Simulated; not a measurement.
**How high a cutoff does the level of V_F in CaF2 (Fm-3m) need?**

Aim: the (+1/0) level of V_F in CaF2 (Fm-3m) as a function of the plane-wave cutoff, with the cost of each choice. The model is a cell of 81 host atoms with 1 F taken out; the atoms are relaxed once and then held.

Main program and level: unnamed code; plane-wave PAW DFT; relaxations with PBEsol, then single points with PBEsol, on supercells at fixed charge in a uniform background.

This is a report of a sequence of runs, with most program output left out.

### Step 1. The starting structure

The cell holds 80 atoms: 27 Ca and 53 F. Cell: a = 11.498 Å, b = 11.498 Å, c = 11.498 Å, α = 60.0°, β = 60.0°, γ = 60.0°. It derives from CaF2 (space group Fm-3m). Nearest the centre at fractional (0.417, 0.417, 0.417): Ca42 at 2.35 Å, Ca48 at 2.35 Å, Ca66 at 2.35 Å, Ca40 at 2.35 Å, F38 at 2.71 Å, F32 at 2.71 Å, F14 at 2.71 Å, F11 at 2.71 Å. The cell carries charge +1.

Screening for the image-charge correction: ε∞ = 2.32, ε0 = 8.08, computed on the host (DFPT, PBEsol).

The cell's shortest repeat is 11.5 Å.

### Step 2. Relaxing both charge states, PBEsol

The study needs fixed structures, so each charge is relaxed once, at one point at (¼, ¼, ¼), from small random displacements that break the symmetry of the site.

The input, qp1.relax/input.yaml:

```yaml
crystal:
  lattice:
    - [0.0, 2.71015139, 2.71015139]
    - [2.71015139, 0.0, 2.71015139]
    - [2.71015139, 2.71015139, 0.0]
  atoms:
    - { symbol: Ca, position: [0.0, 0.0, 0.0] }
    - { symbol: F, position: [0.75, 0.75, 0.75] }
    - { symbol: F, position: [0.25, 0.25, 0.25] }
  supercell: [3, 3, 3]
  defects: [{ vacancy: 41 }]
total_charge: 1
basis:
  ecutwfc: 420
  xc_grid: 2
hamiltonian:
  xc: pbesol
  pseudopotentials: { kind: paw, paw: { folder: soft_1 }, xc_functional: pbe }
kpoints:
  mp_grid: { grid: [1, 1, 1], shift: [0.25, 0.25, 0.25] }
scf:
  occupations: { method: fixed }
  max_iter: 60
output:
  forces: true
  charged_corrections:
    epsilon: 2.32
    static_epsilon: 8.08
    defect_position: [0.416667, 0.416667, 0.416667]
relax:
  f_tol: 0.015
  max_steps: 60
  random_displacement: { amplitude: 0.04, seed: 5893 }
checkpoint:
  write: "../qp1.relax.run"
  compress: false
  write_wavefunctions: true
  write_every: 100000
```

Run with:

```console
$ dft run input.yaml --threads 32 --pin off --max-ram 84787MiB --backend cuda --events-out ev --progress --plain --runs-dir out --max-vram 78GiB
```

Run time: 4 s. Hardware: 1 × NVIDIA GB200 with 32 threads of Arm Neoverse V2, shared host; peak memory 1.6 GiB; 10 s of CPU time.

Relaxation path:

```
step  energy less that of the first step (eV)  largest force component (eV/Å)
   1                                   0.0000                          1.3756
   2                                  -1.4372                          0.3485
   3                                  -1.6965                          0.0293
   4                                  -1.6974                          0.0007
```

The atoms that moved most (Å, from the sites as typed, ahead of the random displacement, the mean shift of all atoms taken out):

```
atom      dx      dy      dz  length
 F14  -0.242   0.000   0.000   0.242
 F29   0.242   0.000   0.000   0.242
  F5   0.000   0.000   0.242   0.242
 F38   0.000   0.000  -0.241   0.241
 F11   0.000   0.241   0.000   0.241
 F32   0.000  -0.241   0.000   0.241
Ca42   0.092   0.092  -0.092   0.159
Ca66  -0.092   0.092   0.092   0.159
```

Neighbours of the ideal centre at the end:

```
atom  distance (Å)
  F5         2.466
 F14         2.467
 F32         2.467
 F29         2.470
 F38         2.471
 F11         2.471
Ca42         2.503
Ca66         2.507
Ca40         2.507
Ca48         2.508
```

```
charge  moment set (μB)  steps  largest displacement (Å)   time
     0                1      4                      0.03  4.7 s
    +1                0      4                      0.24    4 s
```

The relaxation ends 21 meV an atom lower than the displaced start, with a largest force component of 7.2e-4 eV/Å.

### Step 3. First setting: 250 eV

Total energies converge slowly with the cutoff, but a level is a difference between cells with the same atoms, so much of the error should cancel. The host is run again at each cutoff.

The input, qp1.e250/input.yaml:

```yaml
crystal:
  checkpoint: "../qp1.relax.run"
  host: checkpoint
total_charge: 1
basis:
  ecutwfc: 250
  xc_grid: 2
hamiltonian:
  xc: pbesol
  pseudopotentials: { kind: paw, paw: { folder: soft_1 }, xc_functional: pbe }
kpoints:
  mp_grid: { grid: [1, 1, 1], shift: [0.25, 0.25, 0.25] }
scf:
  occupations: { method: fixed }
  max_iter: 60
output:
  forces: true
  charged_corrections:
    epsilon: 2.32
    static_epsilon: 8.08
    defect_position: [0.416667, 0.416667, 0.416667]
  eigenvalues: true
checkpoint:
  write: "../qp1.e250.run"
  compress: false
  write_wavefunctions: false
  write_every: 100000
```

It took 1.8 s on 1 × NVIDIA GB200 with 32 threads; peak memory 1.2 GiB; 2.9 s of CPU time.

Both charges and the host at this setting go to place-levels, which corrects for the image charge and aligns the potentials.

The input, levels.e250.yaml:

```yaml
host:
  run: host.e250.run
states: [q0_M1.e250.run, qp1.e250.run]
geometry_from:
  q0_M1.e250.run: q0_M1.relax.run
  qp1.e250.run: qp1.relax.run
  host.e250.run: host.relax.run
```

Run with:

```console
$ dft place-levels levels.e250.yaml -- --threads 32 --pin off --max-ram 84787MiB
```

The job ended after 0.16 s (32 threads).

At this setting the gap is 7.306 eV and (+1/0) lies 5.969 eV above the valence top.

### Step 4. The other settings

In the defect's inputs only the studied keys change. The next input; the others follow the same pattern (350 eV, 420 eV, 500 eV, 600 eV and 750 eV):

qp1.e300/input.yaml, as its differences from qp1.e250/input.yaml of step 3:

```diff
@@ -5,3 +5,3 @@
 basis:
-  ecutwfc: 250
+  ecutwfc: 300
   xc_grid: 2
@@ -23,3 +23,3 @@
 checkpoint:
-  write: "../qp1.e250.run"
+  write: "../qp1.e300.run"
   compress: false
```

420 eV: its level rests on band edges found in another way, so it is left out of the table.

### Step 5. Result against cost

Times of the states on 1 × NVIDIA GB200 with 32 threads of Arm Neoverse V2, shared host; the host is run again at each setting:

```
plane-wave cutoff  gap (eV)  (+1/0) above the valence top (eV)  under the conduction bottom (eV)  level less that at 750 eV (meV)  time, both charge states  time, host and placing  peak memory of a state (GiB)
           250 eV     7.306                              5.969                             1.337                               43                     3.6 s                   1.9 s                           1.2
           300 eV     7.242                              5.907                             1.335                              -19                     3.5 s                   1.7 s                           1.3
           350 eV     7.245                              5.931                             1.314                                5                     3.9 s                   1.9 s                           1.4
           500 eV     7.245                              5.926                             1.319                               -1                     4.3 s                   2.2 s                           1.4
           600 eV     7.244                              5.926                             1.319                                0                     4.4 s                   1.7 s                           1.5
           750 eV     7.244                              5.926                             1.318                                0                     5.7 s                     2 s                           1.7
```

### Step 6. Outcome

```
(plus 1/0) level, 250 eV : 5.97 eV
(plus 1/0) level, 300 eV : 5.91 eV
(plus 1/0) level, 350 eV : 5.93 eV
(plus 1/0) level, 500 eV : 5.93 eV
(plus 1/0) level, 600 eV : 5.93 eV
(plus 1/0) level, 750 eV : 5.93 eV
```

**Reading.** Over the settings in the table the level spans 0.062 eV; from 300 eV on, both the level and its depth under the conduction bottom lie within 0.02 eV of the reference (750 eV, 5.93 eV). The gap is off most at 250 eV, which moves it by 0.06 eV, and the level's depth under the conduction bottom by 0.02 eV. The largest miss of the level above the valence top is 43 meV, with 250 eV. The total energy of the charged cell falls by 108.6 eV over the same range, so nearly all of the basis error cancels in the level. Cell and atoms were held and forces were not judged; the files' recommended cutoff is 420 eV. Only the charges 0 and +1 were run, each from one start, so (+1/0) need not be a change between stable states. Left out of the table: 420 eV (5.93 eV), placed on band edges found in another way than the rows above. The program calls the alignment of potentials doubtful in this cell, and the corrections (0.17 and 0.00 eV for the two states) enter the level by their difference, 0.17 eV: its value is uncertain, though the differences between settings are less so. Limits: one k-point off the zone centre stands for the whole zone; PBEsol makes the gap too small and tends to spread out bound carriers.

[Logs are printed without paths, hosts, clocks, repeated set-up lines and the standing remarks that a program may print on its own settings, such as how far it seeks lower states.]

[Hosts, paths, dates, database ids (printed as entryN), source tags and the programs' standing remarks are cut or masked in the printed files.]

[Where a table of states has a column of steps, it counts the stored structures, which are thinned; the runs took as many ionic steps or more.]

[For some hosts the program warned that the k-mesh of the response run may be too coarse for force constants and the static dielectric constant; such warnings are not shown here.]
